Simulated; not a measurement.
# Ta2NiO6: parallel and opposed starts, part 2 of 2

A self-consistent run ends on one state, which hangs on the start. Several orders of Ta2NiO6 are therefore started and their energies compared.

Plane-wave spin-polarised DFT; first run at PBEsol with U = 6 eV on Ni d; each input names its own settings.

So far, largest site moment (μB): step 2 (start 1: ferro ++) 1.70; step 3 (order 2, typed as antiferro +−) 1.70; step 4 (order 3, typed as antiferro q=(0,1/2,0) +−+−) 1.69; step 5 (start 4: antiferro q=(1/2,1/2,0) +−+−) 1.70; step 6 (start 5: antiferro q=(0,0,1/2) +−+−) 1.70.

## Step 7: Order 6, typed as antiferro +−

The same order again, its shells started from the orbital state of the lowest run.

Contents of input.yaml:

```yaml
crystal:
  lattice:
    - [4.7219, 0.0, 0.0]
    - [0.0, 4.7219, 0.0]
    - [0.0, 0.0, 9.15]
  atoms:
    - { symbol: Ta, position: [0.0, 0.0, 0.3316] }
    - { symbol: Ta, position: [0.5, 0.5, 0.8316] }
    - { symbol: Ta, position: [0.5, 0.5, 0.1684] }
    - { symbol: Ta, position: [0.0, 0.0, 0.6684] }
    - { symbol: Ni, position: [0.0, 0.0, 0.0], spin: 2.0 }
    - { symbol: Ni, position: [0.5, 0.5, 0.5], spin: -2.0 }
    - { symbol: O, position: [0.307, 0.307, 0.0] }
    - { symbol: O, position: [0.193, 0.807, 0.5] }
    - { symbol: O, position: [0.693, 0.693, 0.0] }
    - { symbol: O, position: [0.807, 0.193, 0.5] }
    - { symbol: O, position: [0.297, 0.297, 0.327] }
    - { symbol: O, position: [0.203, 0.797, 0.827] }
    - { symbol: O, position: [0.703, 0.703, 0.327] }
    - { symbol: O, position: [0.797, 0.203, 0.827] }
    - { symbol: O, position: [0.797, 0.203, 0.173] }
    - { symbol: O, position: [0.703, 0.703, 0.673] }
    - { symbol: O, position: [0.203, 0.797, 0.173] }
    - { symbol: O, position: [0.297, 0.297, 0.673] }
magnetization:
  spin_polarized: true
kpoints:
  mp_grid: { grid: [6, 6, 4] }
hamiltonian:
  xc: pbesol
  hubbard:
    occupation_matrices:
      a4_more:
        matrix:
          - [0.9956, 0.0, 0.0, 0.0, 0.002]
          - [0.0, 0.996, 0.0016, 0.0, 0.0]
          - [0.0, 0.0016, 0.996, 0.0, 0.0]
          - [0.0, 0.0, 0.0, 0.9973, 0.0]
          - [0.002, 0.0, 0.0, 0.0, 0.9912]
      a4_less:
        matrix:
          - [0.7472, 0.0, 0.0, 0.0, 0.3888]
          - [0.0, 0.5685, 0.4272, 0.0, 0.0]
          - [0.0, 0.4272, 0.5685, 0.0, 0.0]
          - [0.0, 0.0, 0.0, 0.9952, 0.0]
          - [0.3888, 0.0, 0.0, 0.0, 0.3791]
      a5_more:
        matrix:
          - [0.9956, 0.0, 0.0, 0.0, -0.002]
          - [0.0, 0.996, -0.0016, 0.0, 0.0]
          - [0.0, -0.0016, 0.996, 0.0, 0.0]
          - [0.0, 0.0, 0.0, 0.9973, 0.0]
          - [-0.002, 0.0, 0.0, 0.0, 0.9912]
      a5_less:
        matrix:
          - [0.7472, 0.0, 0.0, 0.0, -0.3888]
          - [0.0, 0.5685, -0.4272, 0.0, 0.0]
          - [0.0, -0.4272, 0.5685, 0.0, 0.0]
          - [0.0, 0.0, 0.0, 0.9952, 0.0]
          - [-0.3888, 0.0, 0.0, 0.0, 0.3791]
    sites:
      - { site: 4, l: d, u_eff: 6.0, starting_ns: [{ spin: up, occupation_matrix: a4_more }, { spin: down, occupation_matrix: a4_less }] }
      - { site: 5, l: d, u_eff: 6.0, starting_ns: [{ spin: up, occupation_matrix: a5_less }, { spin: down, occupation_matrix: a5_more }] }
scf:
  occupations: { method: fermi_dirac, width: 0.1 }
  lower_state_search: "off"
checkpoint:
  write: ground.run
  compress: false
  write_wavefunctions: false
  write_every: 100000
```

Command:

```sh
dft run input.yaml --threads 32 --pin off --max-ram 143360MiB --backend cuda --events-out ev --progress --plain --runs-dir out
```

The job ended after 2.5 s (1 × NVIDIA GB200 with 32 threads of Arm Neoverse V2, shared host; peak memory 1.2 GiB).

The run ends antiferromagnetic, with moments up to 1.70 μB.

It ends on the same state as the earlier run of this order.

## Step 8: Start 7: ferro ++

The same order again, its shells started from the orbital state of the lowest run.

Edit input.yaml of step 7 so:

```diff
@@ -11,3 +11,3 @@
     - { symbol: Ni, position: [0.0, 0.0, 0.0], spin: 2.0 }
-    - { symbol: Ni, position: [0.5, 0.5, 0.5], spin: -2.0 }
+    - { symbol: Ni, position: [0.5, 0.5, 0.5], spin: 2.0 }
     - { symbol: O, position: [0.307, 0.307, 0.0] }
@@ -62,3 +62,3 @@
       - { site: 4, l: d, u_eff: 6.0, starting_ns: [{ spin: up, occupation_matrix: a4_more }, { spin: down, occupation_matrix: a4_less }] }
-      - { site: 5, l: d, u_eff: 6.0, starting_ns: [{ spin: up, occupation_matrix: a5_less }, { spin: down, occupation_matrix: a5_more }] }
+      - { site: 5, l: d, u_eff: 6.0, starting_ns: [{ spin: up, occupation_matrix: a5_more }, { spin: down, occupation_matrix: a5_less }] }
 scf:
```

The job ended after 2.2 s (1 × NVIDIA GB200 with 32 threads; peak memory 1.2 GiB; 7.2 s of CPU time).

The run ends ferromagnetic, with moments up to 1.70 μB.

It ends on the same state as the earlier run of this order.

## Step 9: The states side by side

Lowest of the starts tried; no proof of the ground state. Ranking, by row:

```tsv
typed order	final state	order kept	energy over the lowest (meV an atom)	energy (meV a magnetic atom)	largest moment (μB)	net moment (μB a cell)	atoms
antiferro q=(0,1/2,0) +-+-	antiferromagnetic	yes	0	0	1.694	0	36
antiferro +-	antiferromagnetic	yes	0.441	3.966	1.697	0	18
antiferro q=(0,0,1/2) +-+-	antiferromagnetic	yes	0.451	4.057	1.697	0	36
ferro ++	ferromagnetic	yes	0.466	4.197	1.697	4	18
antiferro q=(1/2,1/2,0) +-+-	antiferromagnetic	yes	0.479	4.31	1.697	0	36
```

## Step 10: Do the couplings give these energies?

Couplings from a run on the lowest state (constrained moments), the nearest shells, then any above a tenth of the largest J:

```tsv
pair	distance (Å)	mean J (meV)	range within the shell (meV)
Ni–Ni	4.72	0.0290	0
Ni–Ni	5.66	-0.0110	0.0052
Ni–Ni	6.68	-0.518	1.3
Ni–Ni	8.76	0.00127	0
Ni–Ni	9.15	-0.00432	0
Ni–Ni	9.44	-4.6e-4	0
Ni–Ni	10.30	2.0e-5	0
```

With E = −Σ J e·e over ordered pairs, summed pair by pair out to 10.56 Å, the orders cost (meV a magnetic atom):

```tsv
typed order	self-consistent	from the couplings
antiferro q=(0,1/2,0) +-+-	0.0	0.0
antiferro +-	4.0	4.0
antiferro q=(0,0,1/2) +-+-	4.1	4.0
ferro ++	4.2	4.1
antiferro q=(1/2,1/2,0) +-+-	4.3	4.3
```

## Step 11: Results

```yaml
lowest_state_found: antiferromagnetic (typed antiferro q=(0,1/2,0) +−+−)
largest_site_moment_in_that_state: 1.69 μB
net_moment_a_cell_in_that_state: 0 μB
next_state: antiferromagnetic, 3.97 meV a magnetic atom higher
```

In words: Of the runs that finished, the antiferromagnetic state from the start «antiferro q=(0,1/2,0) +−+−» lies lowest, with moments up to 1.69 μB, 4.0 meV a magnetic atom below the next, another antiferromagnetic state. The moments on Ni change by no more than 1 % between the orders, so they keep their size. A coupling run on the lowest state with moments reads a negative rotation (-1.4 meV a cell at q = (0.17, 0.33, -0.50) of its cell, a point of a coarse mesh), so another order, collinear or not, may lie lower; for orders in the ranking the self-consistent energies outweigh this reading. The couplings rank the orders as the self-consistent runs do; the largest miss is 0.0704 meV, on an order at 4.20 meV.

Caveats: Only 5 distinct collinear end states were compared; further patterns, canted and longer-period orders are not in the ranking. Computed site moments are spin alone, inside a sphere; measured ones hold the orbital part as well. The cell is a database entry; whether it is the phase that this substance takes at low temperature was not checked, so the results belong to this structure alone. The program's own search for lower states was off in the run that this rests on.

Comparison with the measured values:

```
        quantity  measured  PBEsol with U = 6 eV on Ni d
moment (Ni) (μB)      1.93                1.69 (-12.2 %)
```

Measured values from arxiv:1401.2401 (2014).

Verdict: The moment is off by -12.2 %. No cell relaxation is part of this session.

[Logs and program files are shortened in this print: banners, set-up blocks, solver, clock and traceback lines can be left out without a mark of their own.]

[Logs are printed without paths, hosts, clocks, repeated set-up lines and the standing remarks that a program may print on its own settings, such as how far it seeks lower states.]

[Hosts, paths, dates, database ids (printed as entryN), source tags and the programs' standing remarks are cut or masked in the printed files.]

[Where a cell is said to come from a database of computed structures, the database is the Materials Project.]
